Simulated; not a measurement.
# MnSe in F-43m, not its usual structure: parallel and opposed starts, part 2 of 2

Wanted: the moments of MnSe in F-43m, not its usual structure and the energy of each order that was tried.

Plane-wave spin-polarised DFT; first run at PBEsol with U = 4 eV on Mn d; each input names its own settings.

So far, largest site moment (μB): step 2 (order 1, typed as ferro +) 4.41; step 3 (start 2: antiferro q=(0,1/2,1/2) +−) 4.34.

The database entry behind the starting cell is an old determination (1938), so it need not match the best structure at ambient conditions.

### 4. Start 3: antiferro q=(0,0,1/2) +−

Level of this step: PBEsol with U = 4 eV on Mn d; plane-wave spin-polarised DFT, collinear, PAW, self-consistent single point; PAW set soft_1.

A self-consistent run from these starting moments shows which magnetic state they lead to.

To compare like with like, the orbital state of the lowest run so far is carried over.

The cell is doubled to 4 atoms to hold this order.

This run holds the same structure in another cell (b 8.231 → 4.115 Å, c 7.128 → 8.231 Å, α 30.0 → 60.0°, β 54.7 → 60.0°).

Contents of input.yaml:

```yaml
crystal:
  lattice:
    - [0.0, 2.91, 2.91]
    - [2.91, 0.0, 2.91]
    - [5.82, 5.82, 0.0]
  atoms:
    - { symbol: Mn, position: [0.0, 0.0, 0.0], spin: 4.5 }
    - { symbol: Mn, position: [0.0, 0.0, 0.5], spin: -4.5 }
    - { symbol: Se, position: [0.25, 0.25, 0.125] }
    - { symbol: Se, position: [0.25, 0.25, 0.625] }
magnetization:
  spin_polarized: true
kpoints:
  mp_grid: { grid: [8, 8, 4] }
hamiltonian:
  xc: pbesol
  hubbard:
    occupation_matrices:
      a0_more:
        matrix:
          - [0.9965, 0.0, 0.0, 0.0, 0.0]
          - [0.0, 0.9924, 0.0, 0.0, 0.0]
          - [0.0, 0.0, 0.9912, 0.0, 0.0]
          - [0.0, 0.0, 0.0, 0.9966, 0.0]
          - [0.0, 0.0, 0.0, 0.0, 0.9924]
      a0_less:
        matrix:
          - [0.0304, 0.0, 0.0, 0.0014, 0.0]
          - [0.0, 0.0842, 0.0, 0.0, 0.0]
          - [0.0, 0.0, 0.091, 0.0, 0.0]
          - [0.0014, 0.0, 0.0, 0.0288, 0.0]
          - [0.0, 0.0, 0.0, 0.0, 0.0842]
    sites:
      - { site: 0, l: d, u_eff: 4.0, starting_ns: [{ spin: up, occupation_matrix: a0_more }, { spin: down, occupation_matrix: a0_less }] }
      - { site: 1, l: d, u_eff: 4.0, starting_ns: [{ spin: up, occupation_matrix: a0_less }, { spin: down, occupation_matrix: a0_more }] }
    projectors: ortho-atomic
  pseudopotentials: { kind: paw, paw: { folder: soft_1 }, xc_functional: pbe }
scf:
  occupations: { method: fermi_dirac, width: 0.05 }
  lower_state_search: "off"
checkpoint:
  write: ground.run
  compress: false
  write_wavefunctions: false
  write_every: 100000
```

The run is started by

```console
$ dft run input.yaml --threads 4 --pin off --max-ram 8192MiB --backend cpu --events-out ev --progress --plain --runs-dir out
```

Numbers of over 12 decimals in the logs are rounded to 6 here.

Output:

```text
[...]
Free energy (F): -18585.265824 eV
[...]
Internal energy: -18585.265824 eV  (E = F + TS)
E sigma→0 (E₀):  -18585.265824 eV
Fermi energy:    8.071587 eV
[...]
--- Specified on-site occupations, and those of the state reported ---
  electrons in the specified blocks: 10.5754 specified, 10.5568 found
[...]
Occupation matrices written to <dir>
[key lines of the parts left out:]
SCF converged after 12 iterations
Magnetization: 0.0000 μB (31.0000 up, 31.0000 down)
```

Wall time 19 s (4 threads of Arm Neoverse V1, shared host); peak memory 0.97 GiB.

Site moment by atom:

| atom | site moment (μB) |
| --- | --- |
| Mn1 | 4.35 |
| Mn2 | -4.35 |
| Se3 | 0.01 |
| Se4 | -0.01 |

The run ends antiferromagnetic, with moments up to 4.35 μB, 29.4 meV an atom below the first run in free energy.

### 5. Order 4, typed as ferro +

An open shell under U can end in several orbital states, so this order is run again from the occupation matrices of the lowest run so far.

input.yaml, as its differences from that of step 4:

```diff
@@ -4,8 +4,6 @@
     - [2.91, 0.0, 2.91]
-    - [5.82, 5.82, 0.0]
+    - [2.91, 2.91, 0.0]
   atoms:
     - { symbol: Mn, position: [0.0, 0.0, 0.0], spin: 4.5 }
-    - { symbol: Mn, position: [0.0, 0.0, 0.5], spin: -4.5 }
-    - { symbol: Se, position: [0.25, 0.25, 0.125] }
-    - { symbol: Se, position: [0.25, 0.25, 0.625] }
+    - { symbol: Se, position: [0.25, 0.25, 0.25] }
 magnetization:
@@ -13,3 +11,3 @@
 kpoints:
-  mp_grid: { grid: [8, 8, 4] }
+  mp_grid: { grid: [8, 8, 8] }
 hamiltonian:
@@ -34,3 +32,2 @@
       - { site: 0, l: d, u_eff: 4.0, starting_ns: [{ spin: up, occupation_matrix: a0_more }, { spin: down, occupation_matrix: a0_less }] }
-      - { site: 1, l: d, u_eff: 4.0, starting_ns: [{ spin: up, occupation_matrix: a0_less }, { spin: down, occupation_matrix: a0_more }] }
     projectors: ortho-atomic
```

Output:

```text
[...]
Crystal: 2 atoms, lattice volume = 49.284 Å³
Basis set: ecut = 420 eV, 941 PW (Γ)
Bands: 22, of which v1, the nominal top of the filled ones, is band 16 counted from 1 (15 counted from 0)
Symmetry: 4 space group operations
k-points: 95 of 512 (time reversal used)
[...]
Starting moments: Σ|m| = 4.5 μB on 1 of 2 sites
[...]
Free energy (F): -9292.574035 eV
[...]
Internal energy: -9292.574032 eV  (E = F + TS)
E sigma→0 (E₀):  -9292.574034 eV
Entropy (-TS):   -0.000003 eV (-0.001 meV/atom)
Fermi energy:    8.163583 eV
[...]
--- Specified on-site occupations, and those of the state reported ---
  electrons in the specified blocks: 5.2877 specified, 5.2469 found
[...]
Occupation matrices written to <dir>
[key lines of the parts left out:]
SCF converged after 11 iterations
Magnetization: 5.0000 μB (18.0000 up, 13.0000 down)
```

Run time: 6.2 s. Hardware: 4 threads; peak memory 0.5 GiB.

The run ends ferromagnetic, with moments up to 4.41 μB.

It ends on the same state as the earlier run of this order.

### 6. Energies of the orders

Lowest of the starts tried; no proof of the ground state. Ranking, by row:

| typed order | final state | order kept | energy over the lowest (meV an atom) | energy (meV a magnetic atom) | largest moment (μB) | net moment (μB a cell) | atoms |
| --- | --- | --- | --- | --- | --- | --- | --- |
| antiferro q=(0,1/2,1/2) +- | antiferromagnetic | yes | 0 | 0 | 4.338 | 0 | 4 |
| antiferro q=(0,0,1/2) +- | antiferromagnetic | yes | 8.832 | 17.66 | 4.355 | 0 | 4 |
| ferro + | ferromagnetic | yes | 38.27 | 76.54 | 4.412 | 5 | 2 |

### 7. Do the couplings give these energies?

Couplings from a run on the lowest state (constrained moments), the nearest shells, then any above a tenth of the largest J:

| pair | distance (Å) | mean J (meV) | range within the shell (meV) |
| --- | --- | --- | --- |
| Mn–Mn | 4.12 | -4.27 | 0.16 |
| Mn–Mn | 5.82 | -0.0541 | 0.047 |
| Mn–Mn | 7.13 | 0.0430 | 0 |
| Mn–Mn | 8.23 | 6.7e-5 | 0.0083 |
| Mn–Mn | 9.20 | -0.00241 | 0 |
| Mn–Mn | 10.08 | 9.4e-4 | 0 |

With E = −Σ J e·e over ordered pairs, summed pair by pair out to 10.89 Å, the orders cost (meV a magnetic atom):

| typed order | self-consistent | from the couplings |
| --- | --- | --- |
| antiferro q=(0,1/2,1/2) +- | 0.0 | 0.0 |
| antiferro q=(0,0,1/2) +- | 17.7 | 15.3 |
| ferro + | 76.5 | 66.2 |

### 8. Summary of results

| Quantity | Value |
| --- | --- |
| lowest state found | antiferromagnetic (typed antiferro q=(0,1/2,1/2) +−) |
| largest site moment in that state | 4.34 μB |
| net moment a cell in that state | 0 μB |
| next state | antiferromagnetic, 17.7 meV a magnetic atom higher |

Of the runs that finished, the antiferromagnetic state from the start «antiferro q=(0,1/2,1/2) +−» lies lowest, with moments up to 4.34 μB, 18 meV a magnetic atom below the next, another antiferromagnetic state. The moments on Mn change by no more than 2 % between the orders, so they keep their size. A coupling run on the lowest state with moments reads a negative rotation (-4.0 meV a cell at q = (-0.50, -0.50, 0.00) of its cell, a point of a coarse mesh), so another order, collinear or not, may lie lower; for orders in the ranking the self-consistent energies outweigh this reading. The couplings rank the orders as the self-consistent runs do; the largest miss is 10.4 meV, on an order at 76.5 meV.

Caveats: Only 3 distinct collinear end states were compared; further patterns, canted and longer-period orders are not in the ranking. The cell is a database entry; whether it is the phase that this substance takes at low temperature was not checked, so the results belong to this structure alone. The program's own search for lower states was off in the run that this rests on.

[Logs and program files are shortened in this print: banners, set-up blocks, solver, clock and traceback lines can be left out without a mark of their own.]

[Logs are printed without paths, hosts, clocks, repeated set-up lines and the standing remarks that a program may print on its own settings, such as how far it seeks lower states.]

[Hosts, paths, dates, database ids (printed as entryN), source tags and the programs' standing remarks are cut or masked in the printed files.]

[Where a cell is said to come from a database of computed structures, the database is the Materials Project.]
